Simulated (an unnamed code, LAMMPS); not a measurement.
# Molecular dynamics of a frame of liquid ZrO2 from 3073 K, run at 600 K (126 atoms)

Aim: follow a frame of liquid ZrO2 from 3073 K, run at 600 K (126 atoms) for a short time with forces from DFT, then look at structure and electrons in the last frame.

Calculated with the unnamed code; Kohn-Sham DFT, PBE, PAW (set soft_2), plane waves.

## (1) The structure

The cell holds 126 atoms: 84 O and 42 Zr. Its edges and angles: a = 12.353 Å, b = 12.353 Å, c = 12.353 Å, α = 90.0°, β = 90.0°, γ = 90.0°. 126 atoms (84 O, 42 Zr) placed at random at 4.46 g/cm³, melted at 4500 K for 20 ps at fixed volume with the Morse and Coulomb pair potential with partial charges (Pedone, Malavasi, Menziani, Cormack and Segre, J. Phys. Chem. B 110, 11780 (2006)). Snapshot at the end of a hold of 20 ps at 3073 K and zero pressure.

Before any run, some limits are plain. The network of bonds at the start is that of the classical potential that made the cell. The cell was made at 3073 K but the dynamics is set to 600 K: the trajectory isn't one at 3073 K. Only the Γ point is sampled, in a cell whose shortest periodic width is 12 Å.

## (2) Single point at the start

A single point comes first, to see the forces before anything moves.

input.yaml reads:

```yaml
crystal:
  lattice:
    - [12.35307, 0.0, 0.0]
    - [0.0, 12.35307, 0.0]
    - [0.0, 0.0, 12.35307]
  atoms:
    - { symbol: O, position: [0.84091, 0.57185, 0.44434] }
    - { symbol: O, position: [0.90248, 0.50502, 0.22006] }
    - { symbol: O, position: [0.15954, 0.27893, 0.82647] }
    - { symbol: O, position: [0.60843, 0.66481, 0.34638] }
    [... 116 atom lines left out ...]
    - { symbol: Zr, position: [0.01495, 0.21032, 0.85562] }
    - { symbol: Zr, position: [0.04225, 0.53497, 0.89301] }
    - { symbol: Zr, position: [0.33597, 0.54758, 0.21309] }
    - { symbol: Zr, position: [0.60026, 0.05862, 0.27326] }
    - { symbol: Zr, position: [0.62934, 0.03201, 0.59409] }
    - { symbol: Zr, position: [0.21539, 0.76446, 0.15812] }
kpoints:
  mp_grid: { grid: [1, 1, 1] }
hamiltonian:
  xc: pbe
scf:
  occupations: { method: fermi_dirac, width: 0.265 }
output:
  forces: true
```

Command:

```bash
> dft run input.yaml --threads 6 --pin off --max-ram 76800MiB --backend cuda --events-out ev --progress --plain --runs-dir out
```

The job ended after 3.8 s (1 × NVIDIA H100 80GB HBM3 with 6 threads of AMD EPYC 7R13 (Zen 3), shared host; peak memory 1.3 GiB).

That memory is the host's; the program planned up to 5.4 GiB on the GPU.

The run gave:

| Quantity | Value |
| --- | --- |
| free energy | -223542.5900 eV |
| free energy per atom | -1774.1475 eV/atom |
| SCF cycles | 12 |
| r.m.s. force component | 1.324 eV/Å |
| longest force | 5.92 eV/Å |
| Fermi energy | 8.97 eV |

The r.m.s. force component of 1.3 eV/Å sets the starting point.

Neighbours are counted within 2.82 Å (O-Zr).

Length of the force by element and coordination:

```
element  coordination  atoms  mean length of the force (eV/Å)  spread  least  most
      O           all     84                             1.67   0.849  0.226  4.38
      O             2     15                             1.59   0.956  0.226  4.38
      O             3     58                             1.74   0.858  0.252  4.26
      O             4     11                             1.44   0.535  0.579  2.40
     Zr           all     42                             2.73    1.13  0.434  5.92
     Zr             4      1                             2.88       0   2.88  2.88
     Zr             5     10                             2.77    1.27   1.18  5.31
     Zr             6     24                             2.78   0.862   1.15  4.26
     Zr             7      6                             2.44    1.80  0.434  5.92
     Zr             8      1                             2.83       0   2.83  2.83
```

## (3) Dynamics at 600 K

A Nosé–Hoover thermostat steers the temperature while disturbing the dynamics little. The time step is 1.0 fs.

input.yaml: that of step 2 with these lines changed.

```diff
@@ -15 +15,8 @@
   forces: true
+md:
+  timestep: 1.0
+  n_steps: 1050
+  ensemble: nvt_nose_hoover
+  temperature: 600
+  initial_velocities: maxwell_boltzmann
+  seed: 6562
```

The job ended after 12 min (1 × NVIDIA H100 80GB HBM3 with 6 threads; peak memory 1.4 GiB).

That memory is the host's; the program planned up to 5.4 GiB on the GPU.

The program notes that it switched symmetry off.

The trajectory, sampled:

```
time (fs)  T (K)  potential (meV/atom)  conserved (meV/atom)
      0.0    600                   0.0                  0.00
     70.0   1315                -130.2                 -0.13
    140.0   1060                -154.9                 -0.14
    210.0    795                -167.5                 -0.15
    280.0    775                -201.0                 -0.21
    350.0    692                -218.4                 -0.21
    420.0    631                -232.9                 -0.22
    490.0    545                -235.8                 -0.23
    560.0    636                -252.5                 -0.25
    630.0    552                -242.0                 -0.24
    700.0    566                -237.4                 -0.23
    770.0    636                -236.1                 -0.23
    840.0    622                -226.4                 -0.23
    910.0    635                -223.5                 -0.23
    980.0    662                -228.2                 -0.23
   1050.0    585                -228.6                 -0.21
```

Mean square displacement from the first frame to the last: O 0.84 Å², Zr 0.45 Å².

The mean square displacement by time lag:

```
time lag (fs)  O (Å²)  Zr (Å²)
            1  1.1e-4   2.1e-5
           22  0.0414  0.00944
           44  0.0972   0.0309
           66   0.130   0.0540
          110   0.168   0.0896
          132   0.181    0.104
          153   0.195    0.116
          175   0.215    0.128
          197   0.236    0.138
          219   0.254    0.146
          241   0.269    0.153
          284   0.292    0.163
          306   0.302    0.167
          328   0.314    0.171
          350   0.326    0.175
          372   0.335    0.180
          394   0.344    0.184
          415   0.354    0.189
          459   0.373    0.197
          481   0.387    0.203
          503   0.407    0.210
          525   0.427    0.217
```

The vibrational density of states has structure finer than the step of the table below, so its rows give means over 50 cm⁻¹, whole bins alone (the curve runs from 0 to 1487 cm⁻¹). Peaks (cm⁻¹: height): O 277.6: 1.37, 456.1: 1.27; Zr 99.2: 1.21.

From 841 steps of 1.0 fs, resolution about 40 cm-1. The vibrational density of states by wavenumber; means over each step; values in 1e-3 per cm⁻¹:

```
wavenumber (cm⁻¹)        O       Zr
               50    0.439    0.889
              100    0.579     1.19
              150    0.805     1.05
              200     1.21    0.993
              250     1.35    0.894
              300     1.21    0.677
              350     1.06    0.381
              400     1.06    0.211
              450     1.23    0.155
              500    0.991    0.101
              550    0.710   0.0612
              600    0.513   0.0382
              650    0.523   0.0364
              700    0.538   0.0345
              750    0.305   0.0189
              800    0.179   0.0111
              850    0.124  0.00722
              900   0.0333  0.00259
              950   0.0130  0.00123
             1000  0.00894   8.4e-4
             1050  0.00625   6.5e-4
             1100  0.00489   5.4e-4
             1150  0.00318   4.1e-4
             1200  0.00234   3.1e-4
             1250  0.00140   2.0e-4
             1300   6.8e-4   1.3e-4
             1350   4.4e-4   8.0e-5
             1400   3.3e-4   6.1e-5
             1450   2.0e-4   4.4e-5
```

Over the second half of 1050 fs the temperature averages 606 K, rising from about 551 to 664 K (means over the first and last quarter of that half). The conserved energy stays within 0.25 meV/atom. From first frame to last O has the largest mean square displacement, 0.84 Å² at the end; the farthest move is 2.22 Å. The most distinct maxima of the vibrational density of states (O) lie at 278 and 456 cm⁻¹, the highest at 278 cm⁻¹. The count of bonds goes from 257 in the first frame to 247 in the last, by one set of cutoffs: 30 pairs passed out of them and 20 came within. The run spans 1.05 ps, too short for its means to be equilibrium values.

## (4) Structure statistics late in the run

The g(r) is a mean over the second half; what follows it is taken at the last frame.

Bonds before and after, by the cutoffs listed below:

```
pair  bonds before  bonds after  mean before (Å)  mean after (Å)  spread before (Å)  spread after (Å)
O-Zr           257          247            2.241           2.162              0.239             0.182
```

Density 4.56 g/cm³, 14.96 Å³ an atom.

Mean of 14 frames. g(r), total and by pair (bins of 0.2 Å):

```
r (Å)  total   O-O  O-Zr  Zr-Zr
 1.80   0.15  0.00  0.34   0.00
 2.00   2.23  0.00  5.03   0.00
 2.20   1.99  0.01  4.49   0.00
 2.40   0.69  0.39  1.16   0.00
 2.60   0.87  1.64  0.31   0.00
 2.80   1.06  2.21  0.18   0.00
 3.00   0.95  1.94  0.17   0.14
 3.20   0.92  1.48  0.23   1.41
 3.40   0.93  1.14  0.35   2.41
 3.60   0.84  0.81  0.55   2.10
 3.80   0.94  0.75  0.82   2.17
 4.00   1.05  0.92  1.00   1.79
 4.20   1.06  0.93  1.21   0.96
 4.40   0.99  0.69  1.41   0.53
 4.60   1.07  0.66  1.62   0.48
 4.80   1.02  0.74  1.41   0.57
 5.00   1.00  0.93  1.15   0.65
 5.20   1.01  1.12  0.99   0.64
 5.40   1.03  1.23  0.89   0.78
 5.60   1.04  1.25  0.86   0.92
 5.80   1.04  1.16  0.90   1.19
 6.00   0.95  1.06  0.81   1.14
```

Bonds by pair of elements; cutoffs follow the first minimum of g(r), held within bounds set by covalent radii, and pairs that aren't listed don't count as bonded:

```
pair A-B  cutoff (Å)  bonds  mean length (Å)  spread (Å)  shortest (Å)  B about A  A about B
    O-Zr        2.93    247             2.16       0.182          1.75       2.94       5.88
```

How many atoms have how many bonded neighbours:

```
element  mean   2   3   4   5   6  7
      O  2.94  15  59  10   0   0  0
     Zr  5.88   0   0   2  10  21  9
```

Bond angles, per cent of each kind in bins of 5°:

```
angle (°)  O-Zr-O  Zr-O-Zr
    55–60     0.3      0.0
    60–65     0.8      0.0
    65–70     4.4      0.0
    70–75    10.4      0.0
    75–80    11.5      0.0
    80–85     9.1      2.8
    85–90     7.6      4.0
    90–95     5.0      6.8
   95–100     5.8     11.5
  100–105     5.0     15.9
  105–110     6.0      9.1
  110–115     3.1      4.8
  115–120     3.2      4.0
  120–125     3.1      7.9
  125–130     2.3      7.5
  130–135     3.1      4.8
  135–140     4.5      5.9
  140–145     2.1      2.0
  145–150     2.9      3.2
  150–155     4.2      2.8
  155–160     1.9      2.4
  160–165     1.8      1.6
  165–170     1.1      0.8
  170–175     0.5      1.2
  175–180     0.0      1.2
```

Bond angles (no mean is given where the spread exceeds 20°):

```
  angle  count  mean (°)  spread (°)
 O-Zr-O    616         -           -
Zr-O-Zr    252         -           -
```

Bond length by coordination (bonds to H left out):

```
element  coordination  atoms  mean bond length (Å)
      O             2     15                  1.99
      O             3     59                  2.17
      O             4     10                  2.28
     Zr             4      2                  2.00
     Zr             5     10                  2.08
     Zr             6     21                  2.17
     Zr             7      9                  2.24
```

For some of the pairs, g(r) has its first main peak near 2.7 Å (O-O) and 2.1 Å (O-Zr). Counting bonds as in the table, 70 % of O atoms have 3 and 50 % of Zr atoms have 6 bonded neighbours. Bonds at O atoms with 2 neighbours average 1.99 Å, against 2.28 Å at those with 4.

## (5) Single point at the last frame

The last frame is solved again with fuller output, to read the electronic structure of a thermally displaced geometry.

input.yaml reads:

```yaml
crystal:
  lattice:
    - [12.35307, 0.0, 0.0]
    - [0.0, 12.35307, 0.0]
    - [0.0, 0.0, 12.35307]
  atoms:
    - { symbol: O, position: [0.77728, 0.5163, 0.43337] }
    - { symbol: O, position: [0.94737, 0.49574, 0.17186] }
    - { symbol: O, position: [0.15864, 0.33225, 0.81081] }
    - { symbol: O, position: [0.62424, 0.67454, 0.35468] }
    [... 116 atom lines left out ...]
    - { symbol: Zr, position: [0.99514, 0.27847, 0.86154] }
    - { symbol: Zr, position: [0.04687, 0.53795, 0.87313] }
    - { symbol: Zr, position: [0.34435, 0.53281, 0.22079] }
    - { symbol: Zr, position: [0.57782, 0.0477, 0.28154] }
    - { symbol: Zr, position: [0.60031, 0.04228, 0.6193] }
    - { symbol: Zr, position: [0.27616, 0.75355, 0.08949] }
kpoints:
  mp_grid: { grid: [1, 1, 1] }
hamiltonian:
  xc: pbe
scf:
  occupations: { method: fermi_dirac, width: 0.265 }
output:
  forces: true
  stress: true
  populations: intrinsic
  dos:
    method: { smearing: { sigma: 0.1 } }
    de: 0.1
    projected: { site_lists: { O: [O], Zr: [Zr] } }
  eigenvalues: true
  write_density: true
  write_potential: true
  volumetric_format: npy
  elf: true
```

Wall time 4.6 s (1 × NVIDIA H100 80GB HBM3 with 6 threads); peak memory 1.3 GiB.

That memory is the host's; the program planned up to 5.9 GiB on the GPU.

Read from the output:

```
free energy                                      : -223571.3959 eV
free energy per atom                             : -1774.3762 eV/atom
SCF cycles                                       : 11
pressure                                         : -1.919 GPa
r.m.s. force component                           : 0.9623 eV/Å
longest force                                    : 6.401 eV/Å
Fermi energy                                     : 8.768 eV
gap (highest filled to lowest empty level) : 2.44 eV
```

Neighbours are counted within 2.93 Å (O-Zr), the cutoffs taken from the dynamics.

Length of the force by element and coordination:

```
element  coordination  atoms  mean length of the force (eV/Å)  spread  least  most
      O           all     84                             1.20   0.617  0.111  3.22
      O             2     15                             1.33   0.614  0.452  2.57
      O             3     59                             1.22   0.619  0.152  3.22
      O             4     10                            0.920   0.518  0.111  2.01
     Zr           all     42                             1.90    1.03  0.568  6.40
     Zr             4      2                             4.59    1.81   2.77  6.40
     Zr             5     10                             1.75   0.675  0.753  2.75
     Zr             6     21                             1.82   0.753  0.568  3.04
     Zr             7      9                             1.67   0.819  0.603  2.92
```

Intrinsic-atomic-orbital charges by element and coordination:

```
element  coordination  atoms  mean charge (e)  spread   least    most
      O           all     84           -0.718  0.0465  -0.856  -0.547
      O             2     15           -0.682  0.0492  -0.760  -0.547
      O             3     59           -0.722  0.0431  -0.856  -0.620
      O             4     10           -0.749  0.0233  -0.806  -0.709
     Zr           all     42             1.44  0.0388    1.35    1.52
     Zr             4      2             1.42   0.024    1.39    1.44
     Zr             5     10             1.41  0.0329    1.37    1.47
     Zr             6     21             1.44  0.0408    1.35    1.52
     Zr             7      9             1.45  0.0314    1.40    1.49
```

Density of states as counts of states in windows of 1 eV (from the Fermi level), total and the larger projections:

```
from (eV)  to (eV)  total    O p  Zr d   O s
      -18      -17   83.3    0.2   7.5  68.7
      -17      -16   22.5    0.0   1.6  19.1
      -16       -8    0.0    0.0   0.0   0.0
       -8       -7    0.1    0.0   0.0   0.0
       -7       -6   37.3   25.6   9.7   0.2
       -6       -5  106.6   75.9  26.0   0.6
       -5       -4  113.7   88.0  20.5   0.8
       -4       -3  118.8  101.1  13.0   0.9
       -3       -2  104.2   94.1   6.9   0.6
       -2       -1   23.5   21.9   1.1   0.1
       -1        1    0.0    0.0   0.0   0.0
        1        2   26.7    3.1  21.4   0.4
        2        3   83.6    9.6  67.4   1.5
        3        4  100.6   14.6  75.7   3.0
        4        5   89.2   15.9  59.3   4.2
```

Between -26 and -18 eV lie 62 more states.

The stored curve holds about 672 of the 1008 electrons; the rest, give or take the few that broadening carries across the Fermi level, lie in deeper levels below its range.

The levels nearest the highest filled one (over half full), pooled over k-points and spins:

```
level less the highest filled one (eV)  occupation
                                -0.493        2.00
                                -0.466        2.00
                                -0.372        2.00
                                -0.207        1.99
                                -0.154        1.99
                                     0        1.98
                                  2.44       0.022
                                  2.65        0.01
                                  2.71       0.008
                                  2.82       0.005
                                  2.90       0.004
                                  2.99       0.003
```

Mean intrinsic-atomic-orbital charges: O -0.72, Zr +1.44 e. The largest share in the top eV of filled states is O p (93 % of the projected weight), and in the lowest eV of empty states Zr d (83 % of the projected weight).

## (6) Outcome

```yaml
mean_temperature_second_half: 606 K
temperature_swing_second_half: 56.12 K
slope_of_the_conserved_energy_against_time_by_least_squares: -0.1095 meV/atom/ps
free_energy_per_atom: -1774.3762 eV/atom
pressure: -1.919 GPa
r_m_s_force_component: 0.9623 eV/Å
spacing_of_highest_filled_and_lowest_empty_level: 2.44 eV
wall_time_of_the_3_dft_runs: 13 min
```

Over the second half of 1050 fs the temperature averages 606 K, rising from about 551 to 664 K (means over the first and last quarter of that half). The conserved energy stays within 0.25 meV/atom. The count of bonds goes from 257 in the first frame to 247 in the last, by one set of cutoffs: 30 pairs passed out of them and 20 came within. The run spans 1.05 ps, too short for its means to be equilibrium values. Counting bonds as in the table, 70 % of O atoms have 3 and 50 % of Zr atoms have 6 bonded neighbours. Between filled and empty levels lie 2.44 eV (at Γ alone); a semilocal functional tends to put such gaps too low. In a disordered cell it changes from sample to sample and from frame to frame.

What to keep in mind: The network of bonds at the start is that of the classical potential that made the cell; in DFT 30 of its 257 bonded pairs passed out of the cutoffs and 20 came within them. The pressure of -1.9 GPa is that of one thermal frame at a volume set beforehand, without the kinetic term.

[Logs are printed without paths, hosts, clocks, repeated set-up lines and the standing remarks that a program may print on its own settings, such as how far it seeks lower states.]

[Hosts, paths, dates, database ids (printed as entryN), source tags and the programs' standing remarks are cut or masked in the printed files.]
